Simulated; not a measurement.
# The vacancy V_Sr in SrAl2S4 (Cccm) at charge −1, part 2 of 2

One charge state (−1) of a vacancy in SrAl2S4 (Cccm), run in a cell of 56 host atoms with 1 Sr taken out.

Plane-wave PAW DFT, PBEsol and LDA; relaxation and single points of a defect supercell at fixed charge in a uniform background.

So far: Starting point; Geometry, PBEsol.

## 3. Levels and charges at this geometry

Level of this step: plane-wave PAW DFT, PBEsol; single point of a charged defect supercell on the structure relaxed with PBEsol.

Defect states can disperse in a cell of this size, so the energy is taken again at a 2×2×2 shifted mesh, on the relaxed structure. This run also reports how far each state near the gap is spread, and the spin density at the nuclei.

The sampling is now a 2×2×2 shifted mesh.

The input, qm1_M1.point/input.yaml:

```yaml
crystal:
  checkpoint: "../qm1_M1.relax.run"
  host: checkpoint
total_charge: -1
basis:
  ecutwfc: 420
  xc_grid: 2
hamiltonian:
  xc: pbesol
kpoints:
  mp_grid: { grid: [2, 2, 2], shift: [0.5, 0.5, 0.5] }
magnetization:
  spin_polarized: true
  initial_magnetization: 1
  spin_locking: { lock_magnetization: hard }
scf:
  occupations: { method: fermi_dirac, width: 0.01 }
  max_iter: 100
output:
  forces: true
  eigenvalues: true
  charged_corrections:
    epsilon: [5.15, 4.65, 4.64]
    static_epsilon: [9.32, 8.46, 7.92]
    defect_position: [0.875, 0.375, 0.125]
  eigenstates: { localisation: true }
  populations: true
  efg: {}
checkpoint:
  read: "../qm1_M1.relax.run"
  write: "../qm1_M1.point.run"
  compress: false
  write_wavefunctions: false
  write_every: 100000
```

Started as:

```bash
$ dft run input.yaml --threads 4 --pin off --max-ram 7536MiB --backend cpu --events-out ev --progress --plain --runs-dir out
```

Numbers of over 12 decimals in the logs are rounded to 6 here.

The log of the run:

```text
[...]
crystal.checkpoint: the structure is that of <dir>, a `relax` run, at its step 5: its result, under pbesol at a charge of -1 e; 55 atoms read, 0 with a starting moment; crystal.structure_sha256 for this input is
Sr: output.efg is read without spin–orbit coupling, which moves field gradients at and beside such atoms by some per cent and up to a factor of two; PAW files take it under magnetization.noncollinear and magnetization.spin_orbit
[...]
Crystal: 55 atoms, lattice volume = 1277.713 Å³
Basis set: ecut = 420 eV, 24919 PW (Γ), exchange–correlation on 200×162×160 points (8 copies of the dense FFT grid, shifted against one another)
Bands: 211, of which v1, the nominal top of the filled ones, is band 156 counted from 1 (155 counted from 0)
Symmetry: 1 space group operations
[...]
k-points: 4 of 8 (time reversal used)
[...]
Stability of the state it starts from, as read at its close in the collinear treatment: not read negative (Ritz values of 1 − χ₀K, real part plus size of imaginary part, from 1.0 to 1.1, by its mixing steps under no symmetry); [...]
Starting moments: Σ|m| = 1 μB on 55 of 55 sites; this step starts from the density that it was given
[...]
iter 1 solved again at ethr=6.18e-6 eV; its pass at ethr=3.10e-3 eV (dr2=1.92e-2 eV) is discarded
[...]
SCF iter  10: F=-61225.439571 eV  HF=-61225.439571 eV  |F-HF|=2.91e-11  |Δ(HF+E_count)|=   1.14e-8  Δρ=2.43e-7 (↑1.42e-7 ↓2.43e-7)  dr2=4.94e-9  dr2_m=8.60e-11  M=1.000 μB ∫|m|=1.056 μB  ethr=4.29e-12  ⟨swp⟩=3.2  Hψ=3672  notcnv=0
SCF 1 converged in 10 iterations: F = -61225.439571 eV  dr2 = 4.94e-9
[...]
SCF converged after 10 iterations
[...]
Magnetization: 1.0000 μB (156.0000 up, 155.0000 down)
Absolute magnetization: 1.0554 μB (∫|ρ↑−ρ↓|, with the PAW one-centre terms)
[...]
Per-site moments (μB) at R_I (Å): [(0.00146402, 1.258576), (0.000424134, 1.269511), (0.00155728, 1.256497), [... 52 left out ...]
Free energy (F): -61225.439571 eV
[...]
Internal energy: -61225.437611 eV  (E = F + TS)
E sigma→0 (E₀):  -61225.438591 eV
Entropy (-TS):   -0.001960 eV (-0.036 meV/atom)
Fermi energy:    4.078276 (↑ 6.070084, ↓ 4.076570) eV
[...]
--- Forces (eV/Å), atoms counted from 1 ---
  atom   1  Sr     0.00234343    -0.00787982     0.01449711
  atom   2  Sr    -0.00611547     0.00983075    -0.02210125
  [... 7 atoms left out ...]
  atom  10  Al    -0.03056986     0.03427124    -0.03497806
  [... 8 atoms left out ...]
  atom  19  Al     0.00220788    -0.01841309     0.01996305
  [... 6 atoms left out ...]
  atom  26  S      0.00399100    -0.00370350     0.02138322
  [... 3 atoms left out ...]
  atom  30  S     -0.01600378     0.00356362    -0.00630671
  [... 3 atoms left out ...]
  atom  34  S      0.02261525    -0.00330684     0.00100859
  [... 2 atoms left out ...]
  atom  37  S     -0.03068838     0.00096084     0.02036220
  [... 4 atoms left out ...]
  atom  42  S     -0.02078431    -0.02465104    -0.00670834
  atom  43  S     -0.01139552     0.00875970    -0.01000192
  atom  44  S      0.02144930     0.01006179     0.00815027
  [... 1 atom left out ...]
  atom  46  S      0.01204250    -0.00872001     0.00951615
  [... 9 atoms left out ...]
  max |Σ_I F_I| component: 1.54e-5 eV/Å
--- PAW observables at the nuclei: V_zz in 10²¹ V/m², potentials from the cell's mean, atoms counted from 1 ---
  [... 18 lines on atoms farther from the defect left out ...]
  atom  10  Al V_zz =    -1.396502   η = 0.2603   by run symmetry: allowed
            electrostatic potential = -1226.156614 V   contact ρ = 10041.524103 e/Å³   contact ρ_s (e/Å³): all electrons -0.032982, valence -0.032820
  [... 16 lines on atoms farther from the defect left out ...]
  atom  19  Al V_zz =    -1.366985   η = 0.2463   by run symmetry: allowed
[...]
atom  26  S  V_zz =    -4.678646   η = 0.5902   by run symmetry: allowed
[...]
atom  30  S  V_zz =    -4.786055   η = 0.5779   by run symmetry: allowed
[...]
atom  34  S  V_zz =    -4.848305   η = 0.6026   by run symmetry: allowed
[...]
atom  37  S  V_zz =    -4.795107   η = 0.5912   by run symmetry: allowed
[...]
atom  42  S  V_zz =    -4.474294   η = 0.6270   by run symmetry: allowed
[...]
atom  43  S  V_zz =    -4.697055   η = 0.5798   by run symmetry: allowed
[...]
atom  44  S  V_zz =    -4.500970   η = 0.5977   by run symmetry: allowed
[...]
atom  46  S  V_zz =    -4.848714   η = 0.5308   by run symmetry: allowed
[...]
F Makov-Payne    = n/a  (the rows are of the electrons' constant alone; dft place-levels tells what screens the charge)
[...]
--- Band table (eV; the first three rows and the last of 8) ---
[...]
[... further k-points left out ...]
--- Löwdin populations: 55 sites ---
  site symbol       q [e]    m [muB]
     0     Sr      8.3302    -0.0003
     1     Sr      8.3229    -0.0002
  [... 7 atoms left out ...]
     9     Al      2.4272    -0.0038
  [... 8 atoms left out ...]
    18     Al      2.4286    -0.0035
  [... 6 atoms left out ...]
    25      S      6.4683     0.0836
  [... 3 atoms left out ...]
    29      S      6.4694     0.0738
  [... 3 atoms left out ...]
    33      S      6.4702     0.0739
  [... 2 atoms left out ...]
    36      S      6.4684     0.0719
  [... 4 atoms left out ...]
    41      S      6.4679     0.0851
    42      S      6.4687     0.0769
    43      S      6.4670     0.0825
  [... 1 atom left out ...]
    45      S      6.4700     0.0716
  [... 9 atoms left out ...]
  spilling = 0.012531 (of n_electrons = 311.000000)
```

Run time: 3.2 min. Hardware: 4 threads of Arm Neoverse V1, shared host; peak memory 5.4 GiB; 12 min of CPU time.

The column dr2 measures how far the density is from self-consistency, as an energy; F and HF (Harris–Foulkes) agree once it is small.

Under PBEsol at a 2×2×2 shifted mesh the largest force component on this structure is 0.05 eV/Å.

States next to the filling edge at the first k-point, on the run's own zero (eigenstates.tsv). The participation number counts the atoms that a state is spread over, of 55; bands count from 0.

| spin | band | energy (eV) | occupation | participation | largest share on | share |
| --- | --- | --- | --- | --- | --- | --- |
| down | 148 | 3.708 | 1.00 | 26.2 | S42 | 0.09 |
| down | 149 | 3.769 | 1.00 | 18.3 | S42 | 0.11 |
| down | 150 | 3.822 | 1.00 | 14.9 | S30 | 0.15 |
| down | 151 | 3.937 | 1.00 | 30.4 | S26 | 0.09 |
| down | 152 | 3.997 | 1.00 | 32.1 | S42 | 0.07 |
| down | 153 | 4.024 | 0.99 | 32.3 | S34 | 0.06 |
| down | 154 | 4.099 | 0.10 | 22.2 | S37 | 0.09 |
| down | 155 | 4.149 | 0.00 | 21.3 | S26 | 0.10 |
| down | 156 | 8.059 | 0.00 | 36.3 | Sr5 | 0.07 |
| down | 157 | 8.134 | 0.00 | 34.2 | Sr4 | 0.08 |
| down | 158 | 8.212 | 0.00 | 42.2 | Al17 | 0.05 |
| up | 150 | 3.752 | 1.00 | 16.6 | S30 | 0.13 |
| up | 151 | 3.902 | 1.00 | 33.1 | S26 | 0.07 |
| up | 152 | 3.953 | 1.00 | 33.5 | S42 | 0.06 |
| up | 153 | 3.978 | 1.00 | 34.0 | S34 | 0.06 |
| up | 154 | 4.031 | 1.00 | 24.2 | S37 | 0.09 |
| up | 155 | 4.074 | 1.00 | 23.7 | S26 | 0.09 |
| up | 156 | 8.055 | 0.00 | 36.4 | Sr5 | 0.07 |
| up | 157 | 8.129 | 0.00 | 34.4 | Sr4 | 0.08 |
| up | 158 | 8.204 | 0.00 | 42.2 | Al17 | 0.05 |
| up | 159 | 8.264 | 0.00 | 50.0 | Sr6 | 0.04 |
| up | 160 | 8.300 | 0.00 | 49.1 | Sr7 | 0.03 |

Valence electrons by atom (Löwdin), nearest atoms first, with the excess over far atoms of the same element, which can also hold differences between inequivalent host sites (the log counts sites from 0):

| atom | distance from the centre (Å) | electrons | excess |
| --- | --- | --- | --- |
| S37 | 3.09 | 6.468 | -0.106 |
| S34 | 3.09 | 6.470 | -0.104 |
| S30 | 3.11 | 6.469 | -0.105 |
| S26 | 3.11 | 6.468 | -0.106 |
| S46 | 3.15 | 6.470 | -0.104 |
| S43 | 3.16 | 6.469 | -0.106 |
| S44 | 3.16 | 6.467 | -0.107 |
| S42 | 3.17 | 6.468 | -0.107 |

The largest moments in the atoms' spheres: S42 0.05, S26 0.05, S44 0.05, S43 0.04, S34 0.04, S30 0.04 μB.

Isotropic hyperfine couplings from the contact spin densities (Fermi contact term with core polarisation, no dipolar part), the largest:

| atom | isotope | distance from the centre (Å) | contact spin density (e/Å³) | A (MHz) |
| --- | --- | --- | --- | --- |
| Al19 | 27Al | 3.65 | -0.0339 | -5.9 |
| Al20 | 27Al | 3.65 | -0.0337 | -5.8 |
| Al10 | 27Al | 3.65 | -0.0330 | -5.7 |
| Al14 | 27Al | 3.65 | -0.0329 | -5.7 |
| S26 | 33S | 3.11 | 0.102 | 5.2 |
| S34 | 33S | 3.09 | 0.0979 | 5.0 |
| S30 | 33S | 3.11 | 0.0975 | 5.0 |
| S37 | 33S | 3.09 | 0.0962 | 4.9 |
| S44 | 33S | 3.16 | 0.0910 | 4.6 |
| S42 | 33S | 3.17 | 0.0891 | 4.5 |

## 4. Levels and charges at this geometry, LDA

LDA on the same structure is run to see how far the result rests on the functional, though not on the errors that semilocal functionals share; the sampling changes too, to one point at (¼, ¼, ¼), so differences hold both changes. This run also reports how far each state near the gap is spread, and the spin density at the nuclei.

The sampling is now one point at (¼, ¼, ¼).

qm1_M1.lda/input.yaml, as its differences from qm1_M1.point/input.yaml of step 3:

```diff
@@ -8,5 +8,5 @@
 hamiltonian:
-  xc: pbesol
+  xc: lda
 kpoints:
-  mp_grid: { grid: [2, 2, 2], shift: [0.5, 0.5, 0.5] }
+  mp_grid: { grid: [1, 1, 1], shift: [0.25, 0.25, 0.25] }
 magnetization:
@@ -28,5 +28,8 @@
   efg: {}
+  band_densities: [{ bands: [v1, v1] }, { bands: [c1, c1] }]
+  write_density: true
+  write_potential: true
+  volumetric_format: npy
 checkpoint:
-  read: "../qm1_M1.relax.run"
-  write: "../qm1_M1.point.run"
+  write: "../qm1_M1.lda.run"
   compress: false
```

The log of the run:

```text
[...]
Crystal: 55 atoms, lattice volume = 1277.713 Å³
Basis set: ecut = 420 eV, 24919 PW (Γ), exchange–correlation on 200×162×160 points (8 copies of the dense FFT grid, shifted against one another)
Bands: 211, of which v1, the nominal top of the filled ones, is band 156 counted from 1 (155 counted from 0)
Symmetry: 1 space group operations
[...]
k-points: 1
[...]
Starting moments: Σ|m| = 1 μB on 55 of 55 sites
[...]
SCF iter   1: F=—  HF=-60225.559942 eV  |F-HF|=—  |Δ(HF+E_count)|=         —  Δρ=1.84e-2 (↑1.80e-2 ↓1.84e-2)  dr2=3.37e1  dr2_m=2.07e-2  M=1.000 μB ∫|m|=1.010 μB  β_m=0.30  ethr=3.10e-3  ⟨swp⟩=9.0  Hψ=2486  notcnv=0  defer=15
[...]
--- Löwdin populations: 55 sites ---
  site symbol       q [e]    m [muB]
     0     Sr      8.3330    -0.0000
     1     Sr      8.3254    -0.0002
[...]
9     Al      2.4398    -0.0033
[...]
18     Al      2.4429    -0.0032
[...]
25      S      6.4539     0.0980
[...]
29      S      6.4614     0.0763
  [... 3 atoms left out ...]
    33      S      6.4626     0.0717
  [... 2 atoms left out ...]
    36      S      6.4642     0.0626
  [... 4 atoms left out ...]
    41      S      6.4571     0.0936
    42      S      6.4652     0.0692
    43      S      6.4569     0.0872
  [... 1 atom left out ...]
    45      S      6.4628     0.0685
  [... 9 atoms left out ...]
  spilling = 0.012645 (of n_electrons = 311.000000)
--- Band densities, each state counted as filled ---
  window                                       electrons  max residual (eV)  cut levels
  bands: [v1, v1]                    1.000000 + 1.000000             6.3e-8           0
  bands: [c1, c1]                    1.000000 + 1.000000             9.9e-5           0
[key lines of the parts left out:]
SCF converged after 15 iterations
Magnetization: 1.0000 μB (156.0000 up, 155.0000 down)
Free energy (F): -60212.919775 eV
Fermi energy:    3.977668 (↑ 5.855753, ↓ 3.977232) eV
```

The job ended after 64 s (4 threads; peak memory 2.8 GiB).

Under LDA at one point at (¼, ¼, ¼) the largest force component on this structure is 0.16 eV/Å, so it isn't at rest in these settings.

The largest moments in the atoms' spheres: S26 0.05, S42 0.05, S44 0.05, S30 0.04, S34 0.04, S43 0.04 μB.

Contact couplings A = (2/3) μ0 ge μB gN μN ρs / (2S h), for each element's most abundant magnetic isotope:

| atom | isotope | distance from the centre (Å) | contact spin density (e/Å³) | A (MHz) |
| --- | --- | --- | --- | --- |
| S30 | 33S | 3.11 | 0.118 | 6.0 |
| Al10 | 27Al | 3.65 | -0.0343 | -5.9 |
| S26 | 33S | 3.11 | 0.113 | 5.8 |
| Al20 | 27Al | 3.65 | -0.0322 | -5.6 |
| S44 | 33S | 3.16 | 0.102 | 5.2 |

Spin density in the ac plane at fractional y = 0.375, through the centre, with atoms of Sr and Al and S within 0.45 Å of it.

Ten even steps from '0' (-0.04 × 1e-2 e/Å³) to '9' (3.28 × 1e-2 e/Å³), each cell a mean:
```
00243012100000000000000000000000000000000
00134125410000001000000011000000000132100
00002213531000011110000001110000000158741
10000000221000001110000000110000000015873
10000000000000000000000000000000000000122
00000000000000000000000000000000000000000
00000000000000000000000000000000000000001
00000000000000000000000000000000000000000
00000000000000000000000000000000000000000
00000000000000000000000000000000000000000
00000000000000000000000000000000000000000
00110000000000000000000000000000000000000
00121000000000000000000000000000000000000
00011001100000000000000001342100000001110
10000011110000000000000002698410001211353
41000001100000011001100000257520000253168
53100000000000000001210000011210000135315
22100000000000000000111000000000000002320
00000000000000000000000000000000000000010
00000000000000000000000000000000000000000
00000000000000000000000000000000000000000
00000000000000000000000000000000000000000
00000000000000000000000000000000000000000
01220000000000000000000000000000000000000
```
Columns run along a (14.7 Å), rows up along c (11.9 Å). Atoms in or near the plane, at fractional coordinates: Sr at (0.87, 0.63), Al at (0.63, 0.12), Al at (0.62, 0.62), Al at (0.12, 0.13), Al at (0.13, 0.63), S at (0.16, 0.42), S at (0.16, 0.92), S at (0.92, 0.34), S at (0.92, 0.83), S at (0.42, 0.33), S at (0.42, 0.83).

From the caveats of place-levels on the PBEsol run of this state at a 2×2×2 shifted mesh, each cut to its opening words:

- charge −1 (1 μB): how wide its charge is, is not read beside other atoms or cores, and a band state would take no correction
- charge −1 (1 μB): its moments are held at its close (magnetization.spin_locking), by a field of 0.002 eV a Bohr magneton, and its energy and levels are of the state that this [...]

## 5. Results

| Property | Result |
| --- | --- |
| charge | −1 |
| total moment | 1.00 μB, locked in the input |
| energy gained in the first finished relaxation of this state as set up | 0.93 eV, from the randomly displaced start |
| largest displacement from the ideal sites (PBEsol) | 0.11 Å |
| atoms nearest to the centre (PBEsol) | S 3.09, S 3.09, S 3.11, S 3.11, S 3.15, S 3.16, S 3.16, S 3.17 Å |
| states at the filling edge (PBEsol, 2×2×2 shifted mesh) | filled in part |
| largest moment in an atom's sphere (PBEsol, 2×2×2 shifted mesh) | 0.05 μB on S42; 3 others come within a tenth of that |
| states at the filling edge (LDA, one point at (¼, ¼, ¼)) | filled in part |

In words: At charge −1 the cell relaxes by 0.93 eV from its start (a figure that depends in part on that start) in its first finished relaxation; after the last one (PBEsol) atoms stand up to 0.11 Å from the ideal sites. place-levels (PBEsol) holds charge −1 at 1 μB, and puts (0/−1) at 0.20 eV and (−1/−2) at 0.62 eV above the valence top, with a gap of 3.80 eV. The energy fell by 0.929 eV from the randomly displaced start; against the sites as typed, Al14 ends farthest off, by 0.11 Å, once the mean shift is taken out. Against a neutral run at the same places, place-levels reads the difference in charge as wide (2.96 Å where it is widest against the cell, wide from 1.60 Å); the carrier so read can be that of either run. Under PBEsol at a 2×2×2 shifted mesh, some levels at the filling edge are filled in part, under a smearing of 0.01 eV. Under PBEsol the spin or a carrier reads as spread out; as far as it is, those hyperfine couplings shrink as the cell grows and aren't those of a centre alone. Under LDA at one point at (¼, ¼, ¼), some levels at the filling edge are filled in part, under a smearing of 0.01 eV. Under LDA the spin or a carrier reads as spread out; as far as it is, those hyperfine couplings shrink as the cell grows and aren't those of a centre alone. Limits (PBEsol results): PBEsol makes the gap too small and tends to spread out bound carriers.

[Logs are printed without paths, hosts, clocks, repeated set-up lines and the standing remarks that a program may print on its own settings, such as how far it seeks lower states.]

[Hosts, paths, dates, database ids (printed as entryN), source tags and the programs' standing remarks are cut or masked in the printed files.]

[A defect's name tells the site on which it was built; relaxed atoms can leave that site.]

[For some hosts the program warned that the k-mesh of the response run may be too coarse for force constants and the static dielectric constant; such warnings are not shown here.]
